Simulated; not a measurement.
# Bands, cutoff and cost in G0W0 for ZrO2 (P4_2/nmc)

Wanted: a G0W0 gap for ZrO2 (P4_2/nmc) that is converged in bands and cutoff, or an estimate of the limit.

Main program and level: unnamed code; G0W0 on PBE, plane waves, PAW; PAW set soft_1.

Report form: the programs' logs are mostly left out.

## (1) The starting structure

The structure is tetragonal, space group P4_2/nmc (No. 137). The conventional cell has a = 3.596 Å, b = 3.596 Å, c = 5.177 Å, α = 90.00°, β = 90.00°, γ = 90.00°. Zr has 8 O at 2.08 to 2.37 Å nearest. Nearest to O lie 4 Zr at 2.08 to 2.37 Å. Farther neighbours and most contacts between anions are not listed.

Coordinates:

```cif
data_structure
_symmetry_space_group_name_H-M 'P 1'
_symmetry_Int_Tables_number 1
_cell_length_a 3.5961
_cell_length_b 3.5961
_cell_length_c 5.1770
_cell_angle_alpha 90.000
_cell_angle_beta 90.000
_cell_angle_gamma 90.000
_cell_volume 66.95
loop_
_atom_site_label
_atom_site_type_symbol
_atom_site_fract_x
_atom_site_fract_y
_atom_site_fract_z
_atom_site_occupancy
Zr1 Zr 0.00000 0.00000 0.00000 1
Zr2 Zr 0.50000 0.50000 0.50000 1
O3 O 0.00000 0.50000 0.20300 1
O4 O 0.00000 0.50000 0.70300 1
O5 O 0.50000 0.00000 0.29700 1
O6 O 0.50000 0.00000 0.79700 1
```

The cell and positions come from the Crystallography Open Database and are kept as given unless a step says otherwise. This is not the form that ZrO2 usually takes at ambient conditions.

## (2) 87 empty bands, screening to 69 eV

Now the one-shot GW correction: screening in the RPA, then the self-energy of the levels asked for. This step takes PAW set soft_1 files.

input.yaml reads:

```yaml
crystal:
  lattice:
    - [3.5961, 0.0, 0.0]
    - [0.0, 3.5961, 0.0]
    - [0.0, 0.0, 5.177]
  atoms:
    - { symbol: Zr, position: [0.0, 0.0, 0.0] }
    - { symbol: Zr, position: [0.5, 0.5, 0.5] }
    - { symbol: O, position: [0.0, 0.5, 0.203] }
    - { symbol: O, position: [0.0, 0.5, 0.703] }
    - { symbol: O, position: [0.5, 0.0, 0.297] }
    - { symbol: O, position: [0.5, 0.0, 0.797] }
kpoints:
  mp_grid: { grid: [6, 6, 4] }
hamiltonian:
  xc: pbe
  pseudopotentials: { kind: paw, paw: { folder: soft_1 } }
scf:
  occupations: { method: fixed }
gw:
  n_empty_bands: 87
  ecut_chi: 69
  qp_bands: [v2, c2]
  qp_kpoints: band_edges
  screening: { model: contour_deformation }
```

Launch:

```sh
$ dft run input.yaml --threads 3 --pin off --max-ram 92160MiB --backend cuda --events-out ev --progress --plain --runs-dir out --devices 1 --max-vram 13GiB
```

It took 39 s on 1 × NVIDIA H100 80GB HBM3 (shared by 6 runs) with 3 threads of AMD EPYC 7R13 (Zen 3), shared host; peak memory 1.2 GiB.

This step gave:

```
bands summed                                 : 111
RPA ε∞ on this mesh (eigenvalues)            : 4.994, 5.561, 5.561
plane waves in the screening matrix          : 99
q-points in the mesh                         : 144
G0W0 gap on the mesh                         : 5.464 eV
k of the valence top                         : -0.5, -0.5, -0.5
k of the conduction bottom                   : 0, 0, 0
starting gap on the mesh                     : 4.034 eV
Z at the valence top                         : 0.7678
Z at the conduction bottom                   : 0.8072
least direct G0W0 gap on the computed points : 5.583 eV
```

The gap on the mesh goes from 4.03 eV to 5.46 eV, a correction of +1.43 eV, though a band edge has moved to another state.

## (3) 246 empty bands, screening to 138 eV

Bands and screening cutoff are moved together, since each hides the error of the other.

Changes to input.yaml since step 2:

```diff
@@ -20,4 +20,4 @@
 gw:
-  n_empty_bands: 87
-  ecut_chi: 69
+  n_empty_bands: 246
+  ecut_chi: 138
   qp_bands: [v2, c2]
```

Wall time 44 s (1 × NVIDIA H100 80GB HBM3 (shared by 6 runs) with 3 threads); peak memory 1.5 GiB; 63 s of CPU time.

Numbers from this step:

```
bands summed                                 : 270
RPA ε∞ on this mesh (eigenvalues)            : 4.947, 5.511, 5.511
plane waves in the screening matrix          : 237
q-points in the mesh                         : 144
G0W0 gap on the mesh                         : 5.503 eV
k of the valence top                         : 0.1667, 0.1667, 0
k of the conduction bottom                   : 0, 0, 0
starting gap on the mesh                     : 4.034 eV
Z at the valence top                         : 0.7582
Z at the conduction bottom                   : 0.8039
least direct G0W0 gap on the computed points : 5.614 eV
```

Against the run with 6×6×4 mesh, 87 empty bands, screening to 69 eV, PAW set soft_1 files, the gap moves by +0.04 eV.

## (4) 530 empty bands, screening to 230 eV

Changes to input.yaml since step 3:

```diff
@@ -20,4 +20,4 @@
 gw:
-  n_empty_bands: 246
-  ecut_chi: 138
+  n_empty_bands: 530
+  ecut_chi: 230.0
   qp_bands: [v2, c2]
```

Wall time 1.9 min (1 × NVIDIA H100 80GB HBM3 (shared by 6 runs) with 3 threads); peak memory 2.6 GiB.

This step gave:

| Quantity | Value |
| --- | --- |
| bands summed | 554 |
| RPA ε∞ on this mesh (eigenvalues) | 4.927, 5.489, 5.489 |
| plane waves in the screening matrix | 521 |
| G0W0 gap on the mesh | 5.593 eV |
| k of the valence top | 0.1667, 0.1667, 0 |
| k of the conduction bottom | 0, 0, 0 |
| starting gap on the mesh | 4.034 eV |
| least direct G0W0 gap on the computed points | 5.701 eV |

Against the run with 6×6×4 mesh, 246 empty bands, screening to 138 eV, PAW set soft_1 files, the gap moves by +0.09 eV.

## (5) Changing the k mesh: 4×4×2 mesh, 246 empty bands, screening to 138 eV, PAW set soft_1 files

Only the mesh changes. It samples the long-range screening, which converges on its own terms. Bands and cutoff differ from the step before, so it is read against an earlier run that matches them.

Changes to input.yaml since step 4:

```diff
@@ -13,3 +13,3 @@
 kpoints:
-  mp_grid: { grid: [6, 6, 4] }
+  mp_grid: { grid: [4, 4, 2] }
 hamiltonian:
@@ -20,4 +20,4 @@
 gw:
-  n_empty_bands: 530
-  ecut_chi: 230.0
+  n_empty_bands: 246
+  ecut_chi: 138
   qp_bands: [v2, c2]
```

Elapsed: 17 s, on 1 × NVIDIA H100 80GB HBM3 (shared by 6 runs) with 3 threads; peak memory 1.2 GiB.

This step gave:

```yaml
bands_summed: 270
rpa_eps_infinity_on_this_mesh_eigenvalues: 5.195, 5.514, 5.514
plane_waves_in_the_screening_matrix: 237
g0w0_gap_on_the_mesh: 5.491 eV
k_of_the_valence_top: -0.5, -0.5, -0.5
k_of_the_conduction_bottom: 0, 0, 0
starting_gap_on_the_mesh: 4.026 eV
least_direct_g0w0_gap_on_the_computed_points: 5.611 eV
```

Against the run with 6×6×4 mesh, 246 empty bands, screening to 138 eV, PAW set soft_1 files, the gap moves by −0.012 eV. A band edge is found at another k point on this mesh.

## (6) Changing the frequency model: 6×6×4 mesh, 246 empty bands, screening to 138 eV, plasmon pole, PAW set soft_1 files

A plasmon pole stands in for the full frequency dependence of the screening; this run shows what that costs in accuracy.

Changes to input.yaml since step 5:

```diff
@@ -13,3 +13,3 @@
 kpoints:
-  mp_grid: { grid: [4, 4, 2] }
+  mp_grid: { grid: [6, 6, 4] }
 hamiltonian:
@@ -24,2 +24,2 @@
   qp_kpoints: band_edges
-  screening: { model: contour_deformation }
+  screening: { model: godby_needs }
```

It took 64 s on 1 × NVIDIA H100 80GB HBM3 (shared by 6 runs) with 3 threads; peak memory 2.1 GiB; 2 min of CPU time.

This step gave:

```
bands summed                                 : 270
plasmon-pole fit frequency                   : 31.44 eV
RPA ε∞ on this mesh (eigenvalues)            : 4.947, 5.511, 5.511
plane waves in the screening matrix          : 237
G0W0 gap on the mesh                         : 5.472 eV
k of the valence top                         : 0.1667, 0.1667, 0
k of the conduction bottom                   : 0, 0, 0
starting gap on the mesh                     : 4.034 eV
least direct G0W0 gap on the computed points : 5.587 eV
```

Against the run with 6×6×4 mesh, 246 empty bands, screening to 138 eV, PAW set soft_1 files, the gap moves by −0.03 eV.

## (7) Changing the files: 6×6×4 mesh, 246 empty bands, screening to 138 eV, hard PAW files

Other atomic data (hard PAW) test the pseudisation: the cutoff goes from 420 to 930 eV, with the same valence electrons.

This step: G0W0 on PBE, plane waves, PAW.

Changes to input.yaml since step 6:

```diff
@@ -16,3 +16,3 @@
   xc: pbe
-  pseudopotentials: { kind: paw, paw: { folder: soft_1 } }
+  pseudopotentials: { kind: paw, source: dft }
 scf:
@@ -24,2 +24,2 @@
   qp_kpoints: band_edges
-  screening: { model: godby_needs }
+  screening: { model: contour_deformation }
```

The job ended after 85 s (1 × NVIDIA H100 80GB HBM3 (shared by 6 runs) with 3 threads; peak memory 2 GiB; 2.5 min of CPU time).

Numbers from this step:

```yaml
bands_summed: 270
rpa_eps_infinity_on_this_mesh_eigenvalues: 4.948, 5.512, 5.512
plane_waves_in_the_screening_matrix: 237
g0w0_gap_on_the_mesh: 5.508 eV
k_of_the_valence_top: 0.1667, 0.1667, 0
k_of_the_conduction_bottom: 0, 0, 0
starting_gap_on_the_mesh: 4.027 eV
least_direct_g0w0_gap_on_the_computed_points: 5.620 eV
```

Against the run with 6×6×4 mesh, 246 empty bands, screening to 138 eV, PAW set soft_1 files, the gap moves by +0.006 eV.

## (8) Convergence and cost

Times are wall times on 1 × NVIDIA H100 80GB HBM3 (shared by 6 runs) with 3 threads of AMD EPYC 7R13 (Zen 3), shared host. The host was busy with other work, so they are no guide to cost.

```tsv
mesh	files	frequency	bands summed	cutoff (eV)	start (eV)	G0W0 (eV)	time	host memory (GiB)
6×6×4	PAW set soft_1	contour deformation	111	69	4.034	5.464	39 s	1.2
6×6×4	PAW set soft_1	contour deformation	270	138	4.034	5.503	44 s	1.5
6×6×4	PAW set soft_1	contour deformation	554	230	4.034	5.593	1.9 min	2.6
4×4×2	PAW set soft_1	contour deformation	270	138	4.026	5.491	17 s	1.2
6×6×4	PAW set soft_1	plasmon pole	270	138	4.034	5.472	64 s	2.1
6×6×4	hard PAW	contour deformation	270	138	4.027	5.508	85 s	2.0
```

How the two edges are built up, in eV (the quasiparticle level is the starting level plus Σx plus Σc less Vxc):

```tsv
run	edge	start	Σx	Σc	Vxc	Z	QP
111 bands	valence top	11.23	-26.18	4.79	-21.26	0.77	11.10
111 bands	conduction bottom	15.29	-10.60	-5.08	-16.95	0.81	16.56
270 bands	valence top	11.25	-26.44	4.58	-21.34	0.76	10.73
270 bands	conduction bottom	15.29	-10.60	-5.40	-16.95	0.80	16.24
554 bands	valence top	11.25	-26.44	4.35	-21.34	0.75	10.50
554 bands	conduction bottom	15.29	-10.60	-5.54	-16.95	0.80	16.10
```

 Where G0W0 reorders the edges (111 bands), the two states listed lie further apart at the start than the starting gap.

## (9) What came out

| Item | Value |
| --- | --- |
| 111 bands, 69 eV | 5.464 eV |
| 270 bands, 138 eV | 5.503 eV |
| 554 bands, 230 eV | 5.593 eV |
| estimated limit in bands and cutoff | 5.68 eV |
| mesh and start | 6×6×4, PBE |

A line in one over the bands through the two highest rungs gives 5.68 eV, +0.09 eV from the top rung; the pair below can't check it, so it is rough. The rungs stand 0.21 eV (111 bands), 0.18 eV (270 bands) and 0.09 eV (554 bands) from it. From 111 to 554 bands the gap moves by +0.13 eV while the time grows 2.9-fold. On the 4×4×2 mesh in place of 6×6×4 the gap differs by −0.01 eV, of which −0.01 eV is already in the start. The plasmon-pole model gives −0.03 eV against contour deformation, 2 % of the correction, and saved no time in this program. Hard PAW files move the gap by +0.01 eV at equal bands and cutoff, −0.01 eV of it in the start. The many-body steps are scalar-relativistic: spin-orbit coupling is not in them.

[Paths, hosts, dates, memory and timing lines, banners, echoed tables and standing remarks are left out of the program output.]

[Logs are printed without paths, hosts, clocks, repeated set-up lines and the standing remarks that a program may print on its own settings, such as how far it seeks lower states.]

[Runs of the session that timed out or met a known fault of the program may be left out.]

[Cells called generated may have been cut or substituted from an entry of the Crystallography Open Database or the Materials Project.]

[Hosts, paths, dates, database ids (printed as entryN), source tags and the programs' standing remarks are cut or masked in the printed files.]
